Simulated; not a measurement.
# WS2F2 (model structure): what the settings do to the optical spectrum

How far do the settings move the optical read-outs of WS2F2 (model structure)? The cell was made here by substitution or stacking, whether or not such a phase is known.

Program: an electronic-structure code. Level of theory: DFT, PBE, plane-wave PAW, default files, scalar-relativistic, independent-particle optical response without local fields. Results are calculated unless marked as measured.

## (1) Set-up

The cell holds 5 atoms: 1 W, 2 S and 2 F. Its edges and angles: a = 4.536 Å, b = 4.536 Å, c = 32.392 Å, α = 90.0°, β = 90.0°, γ = 90.2°. All O replaced by S in a single layer of WO2F2. Vacuum lies along c. The height across the vacuum is the one that the program set for its solve, not the one typed.

## (2) Relaxation

The structure was built or cut out here, so it is relaxed before any spectrum is computed.

This step: DFT, PBE, plane-wave PAW, default files, scalar-relativistic, relaxation.

input.yaml reads:

```yaml
crystal:
  lattice:
    - [4.53635436, 0.0, 0.0]
    - [-0.01904037, 4.5363144, 0.0]
    - [0.0, 0.0, 19.66518055]
  atoms:
    - { symbol: W, position: [0.0, 0.0, 0.5] }
    - { symbol: S, position: [0.45464409, 0.04155594, 0.5] }
    - { symbol: S, position: [0.95844406, 0.54535591, 0.5] }
    - { symbol: F, position: [0.93195364, 0.06804636, 0.39077631] }
    - { symbol: F, position: [0.93195364, 0.06804636, 0.60922369] }
  periodic: [true, true, false]
kpoints:
  mp_grid: { grid: [6, 6, 1] }
scf:
  occupations: { method: fermi_dirac, width: 0.05 }
hamiltonian:
  xc: pbe
  pseudopotentials: { kind: paw }
output:
  forces: true
  stress: true
relax:
  f_tol: 0.02
  max_steps: 50
  cell: {}
```

The run is started by

```
$ dft run input.yaml --threads 4 --pin off --max-ram 8192MiB --backend cpu --events-out ev --progress --plain --runs-dir out
```

Numbers of over 12 decimals in the logs are rounded to 6 here.

What it wrote:

```text
[...]
cell:  # Å, volume = 1155.3934 Å³
    - [5.982773, -0.327542, 0]
    - [-0.352650, 5.981345, 0]
    - [0, 0, 32.391614]
  atoms:
    - { symbol: W, position: [0.042977, -0.042977, 0.303554] }
    - { symbol: S, position: [0.398384, 0.032530, 0.303554] }
    - { symbol: S, position: [0.967470, 0.601616, 0.303554] }
    - { symbol: F, position: [0.934082, 0.065918, 0.254955] }
    - { symbol: F, position: [0.934082, 0.065918, 0.352152] }
[key lines of the parts left out:]
SCF converged after 9 iterations
Free energy (F): -13806.954227 eV
Fermi energy:    -5.566135 eV
P = ½ c Tr σ = 0.0309 N/m
```

It took 1.7 min on 4 threads of Intel Xeon 6975P-C (Granite Rapids), shared host; peak memory 1.4 GiB.

With the open boundary the program solves in a cell lengthened to 32.4 Å along the normal; volumes below are of that cell.

Relaxation path (22 of 32):

| step | energy less that of the first step (eV) | largest force component (eV/Å) | volume (Å³) |
| --- | --- | --- | --- |
| 1 | 0.0000 | 3.6194 | 666.57 |
| 2 | -1.4672 | 2.0164 | 678.16 |
| 4 | -2.0444 | 1.1006 | 734.42 |
| 5 | -2.1607 | 0.7608 | 779.67 |
| 7 | -2.2016 | 0.1741 | 790.10 |
| 8 | -2.2040 | 0.0677 | 792.38 |
| 10* | -2.3219 | 0.0023 | 792.74 |
| 11 | -2.3593 | 0.1934 | 825.07 |
| 13 | -2.3802 | 0.0648 | 895.87 |
| 14 | -2.3756 | 0.0417 | 908.23 |
| 16 | -2.3758 | 0.0209 | 910.14 |
| 17 | -2.3754 | 0.0008 | 911.12 |
| 19 | -2.4607 | 0.0403 | 953.21 |
| 20 | -2.4553 | 0.4397 | 989.79 |
| 22 | -2.4598 | 0.0228 | 1006.89 |
| 23 | -2.4528 | 0.0482 | 1026.65 |
| 25* | -2.5023 | 0.0074 | 1022.89 |
| 26 | -2.5052 | 0.0106 | 1053.84 |
| 28 | -2.4960 | 0.0082 | 1110.09 |
| 29* | -2.5218 | 0.0086 | 1110.09 |
| 31 | -2.5164 | 0.0091 | 1155.39 |
| 32* | -2.5255 | 0.0090 | 1155.39 |

Relaxation steps marked * repeat the geometry before them on a plane-wave basis chosen anew for their cell, so energy and pressure can jump there. Other such steps can lie between the rows shown. Relaxation steps 6, 21 were tried and not accepted.

The run keeps the 4 symmetry operations that it works with, so distortions that break them were not tested.

| cell as run | before | after | change |
| --- | --- | --- | --- |
| a (Å) | 4.536 | 5.992 | +32.1 % |
| b (Å) | 4.536 | 5.992 | +32.1 % |
| γ (°) | 90.24 | 96.51 | +6.9 % |

The atoms that moved most (Å, along periodic axes as changes of fractional coordinates times the final cell, across vacuum about the mean position):

| atom | dx | dy | dz | length |
| --- | --- | --- | --- | --- |
| F5 | 0.013 | -0.013 | -0.574 | 0.574 |
| F4 | 0.013 | -0.013 | 0.574 | 0.574 |
| W1 | 0.272 | -0.271 | 0.000 | 0.384 |
| S3 | 0.034 | 0.334 | 0.000 | 0.335 |
| S2 | -0.333 | -0.036 | 0.000 | 0.335 |

The relaxation ends with a largest force component of 0.0090 eV/Å.

## (3) Spectrum

The spectrum is a sum over vertical transitions between filled and empty bands at the fixed density, so many empty bands are needed.

This step: DFT, PBE, plane-wave PAW, default files, scalar-relativistic, independent-particle optical response without local fields.

input.yaml reads:

```yaml
crystal:
  lattice:
    - [5.9827728093, -0.3275415933, 0.0]
    - [-0.3526501078, 5.981345324, 0.0]
    - [0.0, 0.0, 18.15]
  atoms:
    - { symbol: W, position: [0.0429765554, -0.0429765554, 0.5] }
    - { symbol: S, position: [0.3983842514, 0.0325300163, 0.5] }
    - { symbol: S, position: [0.9674699837, 0.6016157486, 0.5] }
    - { symbol: F, position: [0.9340823197, 0.0659176803, 0.4132676344] }
    - { symbol: F, position: [0.9340823197, 0.0659176803, 0.5867323656] }
kpoints:
  mp_grid: { grid: [5, 5, 1] }
scf:
  occupations: { method: fixed }
hamiltonian:
  xc: pbe
  pseudopotentials: { kind: paw }
output:
  optics:
    e_range: [0, 10]
    de: 0.05
    sigma: 0.1
    nscf_kmesh: { grid: [6, 6, 1] }
    bands: { spectra_wanted_up_to: 10 }
```

What it wrote:

```text
[...]
Crystal: 5 atoms, lattice volume = 647.402 Å³
Basis set: ecut = 420 eV, 12595 PW (Γ)
Bands: 25, of which v1, the nominal top of the filled ones, is band 20 counted from 1 (19 counted from 0)
[...]
k-points: 9 of 25 (time reversal used)
[...]
SCF 1 converged in 11 iterations: F = -13806.954945 eV  dr2 = 1.19e-12
[...]
SCF converged after 11 iterations
Free energy (F): -13806.954945 eV
[...]
Fermi energy:    -5.009457 eV
[...]
(head of the table of spectra)
# eps_inf(xx yy zz) = 1.896838 1.898845 1.381870
# eps_inf_bands = all
# eps_inf_summed_bands(xx yy zz) = 1.859708 1.861737 1.342662
# eps_inf_completed(xx yy zz) = 1.896838 1.898845 1.381870
# k_sum = mesh_cells
# eps2_relative_error = 0.0017
# eps_inf_relative_error = 0.0050
# f_sum_n_eff(xx yy zz) = 19.394034 19.394492 20.232601 of n_electrons = 40.000000
# f_sum_n_eff_momentum_only(xx yy zz) = 20.108242 20.110282 20.301578
# n_bands = 61
# n_bands_set_by = photon_energy
# valid_up_to_ev = 13.230375
# evaluated_top_ev = 89.350000
# all_electron_strengths = true
# band_completion = completed
# lanczos_steps = 11
# wanted_up_to_ev = 10.000000
# change_inside_cells = 0.0016 (estimated)
```

Wall time 19 s (4 threads); peak memory 1.8 GiB; 74 s of CPU time.

Read-outs, printed or worked out from the files:

```
static polarisability along x                         : 1.295 Å
onset (0.5 % absorbance, or the direct gap if higher) : 2.269 eV
strongest absorbance peak                             : 3.863 eV
peak absorbance                                       : 13.10 %
least direct gap on the mesh                          : 2.269 eV
bands summed                                          : 61
spectra valid up to                                   : 13.23 eV
program's estimate of the k-sum error in Im epsilon   : 0.17 %
electrons in the f-sum                                : 19.39
```

The absorbance of the free sheet, E ∥ x or y has structure finer than the step of the table below, so its rows give means over 0.25 eV, whole bins alone (the curve runs from 0 to 10 eV). Peaks (eV: height): 3.850: 13.1, 4.400: 4.26, 4.950: 8.50, 5.950: 9.28, 6.300: 7.44, 7.850: 3.63, 9.750: 6.69.

Absorbance of the free sheet, E ∥ x or y against photon energy; means over each step:

| photon energy (eV) | absorbance of the free sheet, E ∥ x or y (%) |
| --- | --- |
| 1.75 | 0 |
| 2.00 | 0.00724 |
| 2.25 | 0.860 |
| 2.50 | 2.04 |
| 2.75 | 2.86 |
| 3.00 | 1.11 |
| 3.25 | 0.00636 |
| 3.50 | 0.287 |
| 3.75 | 8.63 |
| 4.00 | 8.07 |
| 4.25 | 3.23 |
| 4.50 | 2.79 |
| 4.75 | 2.86 |
| 5.00 | 6.28 |
| 5.25 | 1.59 |
| 5.50 | 3.02 |
| 5.75 | 3.03 |
| 6.00 | 7.87 |
| 6.25 | 6.66 |
| 6.50 | 5.85 |
| 6.75 | 3.91 |
| 7.00 | 2.93 |
| 7.25 | 1.77 |
| 7.50 | 1.06 |
| 7.75 | 2.48 |
| 8.00 | 2.21 |
| 8.25 | 2.18 |
| 8.50 | 2.52 |
| 8.75 | 3.13 |
| 9.00 | 2.34 |
| 9.25 | 2.27 |
| 9.50 | 3.63 |
| 9.75 | 5.70 |

## (4) Spin-orbit coupling

Spin-orbit coupling splits p, d and f bands, most on heavy atoms, and doubles the states to solve for.

This step: DFT, PBE, plane-wave PAW, default files, with spin-orbit coupling, independent-particle optical response without local fields.

input.yaml: that of step 3 with these lines changed.

```diff
@@ -17,3 +17,6 @@
   xc: pbe
-  pseudopotentials: { kind: paw }
+  pseudopotentials: { kind: paw_fr }
+magnetization:
+  noncollinear: true
+  spin_orbit: true
 output:
```

What it wrote:

```text
[...]
Crystal: 5 atoms, lattice volume = 647.402 Å³
Basis set: ecut = 420 eV, 12595 PW (Γ)
Bands: 50, of which v1, the nominal top of the filled ones, is band 40 counted from 1 (39 counted from 0)
[...]
k-points: 9 of 25 (time reversal used)
[...]
SCF 1 converged in 13 iterations: F = -13831.574236 eV  dr2 = 7.79e-12
[...]
SCF converged after 13 iterations
Magnetization: |M| = 0.0000 μB,  M = (+0.0000, +0.0000, +0.0000) μB
[...]
Free energy (F): -13831.574236 eV
[...]
Fermi energy:    -5.008099 eV
[...]
(head of the table of spectra)
# eps_inf(xx yy zz) = 1.894747 1.896743 1.381586
# eps_inf_bands = all
# eps_inf_summed_bands(xx yy zz) = 1.856691 1.858711 1.341056
# eps_inf_completed(xx yy zz) = 1.894747 1.896743 1.381586
# k_sum = mesh_cells
# eps2_relative_error = 0.0016
# eps_inf_relative_error = 0.0049
# f_sum_n_eff(xx yy zz) = 19.232858 19.233451 20.026072 of n_electrons = 40.000000
# f_sum_n_eff_momentum_only(xx yy zz) = 19.994913 19.997112 20.138263
# n_bands = 120
# n_bands_set_by = photon_energy
# valid_up_to_ev = 13.104038
# evaluated_top_ev = 89.050000
# all_electron_strengths = true
# band_completion = completed
# lanczos_steps = 11
# wanted_up_to_ev = 10.000000
# change_inside_cells = 0.0013 (estimated)
```

It took 2.3 min on 4 threads; peak memory 3.4 GiB; 8.5 min of CPU time.

Read-outs, printed or worked out from the files:

| Item | Value |
| --- | --- |
| static polarisability along x | 1.292 Å |
| onset (0.5 % absorbance, or the direct gap if higher) | 2.247 eV |
| strongest absorbance peak | 3.836 eV |
| peak absorbance | 11.66 % |
| least direct gap on the mesh | 2.247 eV |
| bands summed | 120 |
| spectra valid up to | 13.10 eV |
| program's estimate of the k-sum error in Im epsilon | 0.16 % |
| electrons in the f-sum | 19.23 |

The absorbance of the free sheet has structure finer than the step of the table below, so its rows give means over 0.25 eV, whole bins alone (the curve runs from 0 to 10 eV). Peaks (eV: height): base run 3.850: 13.1, 4.400: 4.26, 4.950: 8.50, 5.950: 9.28, 6.300: 7.44, 7.850: 3.63, 9.750: 6.69; spin-orbit coupling 3.850: 11.6, 4.350: 5.48, 5.000: 7.93, 5.500: 3.59, 6.050: 7.90, 7.850: 3.47, 9.850: 6.40.

The runs together. Absorbance of the free sheet against photon energy; means over each step:

| photon energy (eV) | base run (%) | spin-orbit coupling (%) |
| --- | --- | --- |
| 1.75 | 0 | 0 |
| 2.00 | 0.00724 | 0.0144 |
| 2.25 | 0.860 | 1.00 |
| 2.50 | 2.04 | 2.08 |
| 2.75 | 2.86 | 2.73 |
| 3.00 | 1.11 | 0.736 |
| 3.25 | 0.00636 | 0.0344 |
| 3.50 | 0.287 | 0.821 |
| 3.75 | 8.63 | 9.15 |
| 4.00 | 8.07 | 6.69 |
| 4.25 | 3.23 | 3.84 |
| 4.50 | 2.79 | 2.53 |
| 4.75 | 2.86 | 2.40 |
| 5.00 | 6.28 | 6.93 |
| 5.25 | 1.59 | 2.77 |
| 5.50 | 3.02 | 3.13 |
| 5.75 | 3.03 | 2.51 |
| 6.00 | 7.87 | 6.67 |
| 6.25 | 6.66 | 6.66 |
| 6.50 | 5.85 | 6.14 |
| 6.75 | 3.91 | 3.91 |
| 7.00 | 2.93 | 3.12 |
| 7.25 | 1.77 | 1.90 |
| 7.50 | 1.06 | 1.07 |
| 7.75 | 2.48 | 2.44 |
| 8.00 | 2.21 | 2.14 |
| 8.25 | 2.18 | 2.18 |
| 8.50 | 2.52 | 2.67 |
| 8.75 | 3.13 | 3.09 |
| 9.00 | 2.34 | 2.46 |
| 9.25 | 2.27 | 2.37 |
| 9.50 | 3.63 | 3.38 |
| 9.75 | 5.70 | 5.03 |

The static polarisability goes from 1.30 to 1.29 Å, the least direct gap goes from 2.27 to 2.25 eV, the onset goes from 2.27 to 2.25 eV and the strongest peak goes from 3.86 to 3.84 eV, at 7.1 times the base run's time.

## (5) Line width, 0.2 eV

The broadening is typed; it stands in for lifetimes and for the finite mesh, and it sets peak heights.

This step: DFT, PBE, plane-wave PAW, default files, scalar-relativistic, independent-particle optical response without local fields.

input.yaml: that of step 4 with these lines changed.

```diff
@@ -17,6 +17,3 @@
   xc: pbe
-  pseudopotentials: { kind: paw_fr }
-magnetization:
-  noncollinear: true
-  spin_orbit: true
+  pseudopotentials: { kind: paw }
 output:
@@ -25,3 +22,3 @@
     de: 0.05
-    sigma: 0.1
+    sigma: 0.2
     nscf_kmesh: { grid: [6, 6, 1] }
```

What it wrote:

```text
[...]
Crystal: 5 atoms, lattice volume = 647.402 Å³
Basis set: ecut = 420 eV, 12595 PW (Γ)
Bands: 25, of which v1, the nominal top of the filled ones, is band 20 counted from 1 (19 counted from 0)
[...]
k-points: 9 of 25 (time reversal used)
[...]
SCF 1 converged in 11 iterations: F = -13806.954945 eV  dr2 = 1.19e-12
[...]
SCF converged after 11 iterations
Free energy (F): -13806.954945 eV
[...]
Fermi energy:    -5.009457 eV
[...]
(head of the table of spectra)
# eps_inf(xx yy zz) = 1.897424 1.899437 1.382074
# eps_inf_bands = all
# eps_inf_summed_bands(xx yy zz) = 1.863356 1.865383 1.345422
# eps_inf_completed(xx yy zz) = 1.897424 1.899437 1.382074
# k_sum = mesh_cells
# eps2_relative_error = 0.0008
# eps_inf_relative_error = 0.0053
# f_sum_n_eff(xx yy zz) = 19.782797 19.782652 20.605593 of n_electrons = 40.000000
# f_sum_n_eff_momentum_only(xx yy zz) = 20.566932 20.568128 20.693963
# n_bands = 64
# n_bands_set_by = photon_energy
# valid_up_to_ev = 13.450069
# evaluated_top_ev = 90.450000
# all_electron_strengths = true
# band_completion = completed
# lanczos_steps = 10
# wanted_up_to_ev = 10.000000
# change_inside_cells = 0.0015 (estimated)
```

Elapsed: 20 s, on 4 threads; peak memory 1.9 GiB.

Read-outs, printed or worked out from the files:

```
static polarisability along x                         : 1.296 Å
onset (0.5 % absorbance, or the direct gap if higher) : 2.269 eV
strongest absorbance peak                             : 3.873 eV
peak absorbance                                       : 10.03 %
least direct gap on the mesh                          : 2.269 eV
bands summed                                          : 64
spectra valid up to                                   : 13.45 eV
program's estimate of the k-sum error in Im epsilon   : 0.08 %
electrons in the f-sum                                : 19.78
```

The absorbance of the free sheet has structure finer than the step of the table below, so its rows give means over 0.25 eV, whole bins alone (the curve runs from 0 to 10 eV). Peaks (eV: height): base run 3.850: 13.1, 4.400: 4.26, 4.950: 8.50, 5.950: 9.28, 6.300: 7.44, 7.850: 3.63, 9.750: 6.69; line width, 0.2 eV 2.750: 2.64, 3.850: 9.96, 4.950: 5.90, 6.050: 7.25, 9.800: 5.40.

The runs together. Absorbance of the free sheet against photon energy; means over each step:

| photon energy (eV) | base run (%) | line width, 0.2 eV (%) |
| --- | --- | --- |
| 1.75 | 0 | 9.6e-4 |
| 2.00 | 0.00724 | 0.0884 |
| 2.25 | 0.860 | 0.884 |
| 2.50 | 2.04 | 1.98 |
| 2.75 | 2.86 | 2.52 |
| 3.00 | 1.11 | 1.31 |
| 3.25 | 0.00636 | 0.148 |
| 3.50 | 0.287 | 1.34 |
| 3.75 | 8.63 | 7.56 |
| 4.00 | 8.07 | 7.87 |
| 4.25 | 3.23 | 3.85 |
| 4.50 | 2.79 | 2.76 |
| 4.75 | 2.86 | 3.52 |
| 5.00 | 6.28 | 5.14 |
| 5.25 | 1.59 | 2.54 |
| 5.50 | 3.02 | 2.70 |
| 5.75 | 3.03 | 3.92 |
| 6.00 | 7.87 | 6.91 |
| 6.25 | 6.66 | 6.75 |
| 6.50 | 5.85 | 5.75 |
| 6.75 | 3.91 | 4.09 |
| 7.00 | 2.93 | 2.93 |
| 7.25 | 1.77 | 1.80 |
| 7.50 | 1.06 | 1.33 |
| 7.75 | 2.48 | 2.25 |
| 8.00 | 2.21 | 2.31 |
| 8.25 | 2.18 | 2.17 |
| 8.50 | 2.52 | 2.61 |
| 8.75 | 3.13 | 2.91 |
| 9.00 | 2.34 | 2.43 |
| 9.25 | 2.27 | 2.51 |
| 9.50 | 3.63 | 3.73 |
| 9.75 | 5.70 | 5.15 |

The static polarisability stays at 1.30 Å, the least direct gap stays at 2.27 eV, the onset stays at 2.27 eV and the strongest peak goes from 3.86 to 3.87 eV, at about the same cost.

## (6) The ladder

Times are for 4 threads of Intel Xeon 6975P-C (Granite Rapids), shared host. The series side by side:

| no. | run | onset (0.5 % absorbance, or the direct gap if higher) (eV) | strongest absorbance peak (eV) | static polarisability along x (Å) | time | memory (GiB) |
| --- | --- | --- | --- | --- | --- | --- |
| 1 | spectrum | 2.269 | 3.863 | 1.295 | 19 s | 1.8 |
| 2 | spin-orbit coupling | 2.247 | 3.836 | 1.292 | 2.3 min | 3.4 |
| 3 | line width, 0.2 eV | 2.269 | 3.873 | 1.296 | 20 s | 1.9 |

## (7) Outcome

```
static polarisability along x                         : 1.30 Å
onset (0.5 % absorbance, or the direct gap if higher) : 2.27 eV
strongest absorbance peak                             : 3.86 eV
peak absorbance                                       : 13.1 %
```

What this shows: The static polarisability changes by under 1 % in “spin-orbit coupling” and “line width, 0.2 eV”. Lines 0.1 eV wide carry a tail of absorption under the direct gap, past the threshold already at 2.22 eV. Excitons and phonon-assisted transitions are missing, and so are local fields; PBE gaps are as a rule too small, which pulls the onset down and the polarisability up. In the base run ε includes the program's bounded estimate of what the bands above those summed add. Spin-orbit coupling is left out of the base run although heavy atoms are present. In the base run the cell is 18.1 Å high, and the in-plane polarisability is (ε − 1) times that height over 4π; a run in another cell uses its own height.

[Logs are printed without paths, hosts, clocks, repeated set-up lines and the standing remarks that a program may print on its own settings, such as how far it seeks lower states.]

[Hosts, paths, dates, database ids (printed as entryN), source tags and the programs' standing remarks are cut or masked in the printed files.]
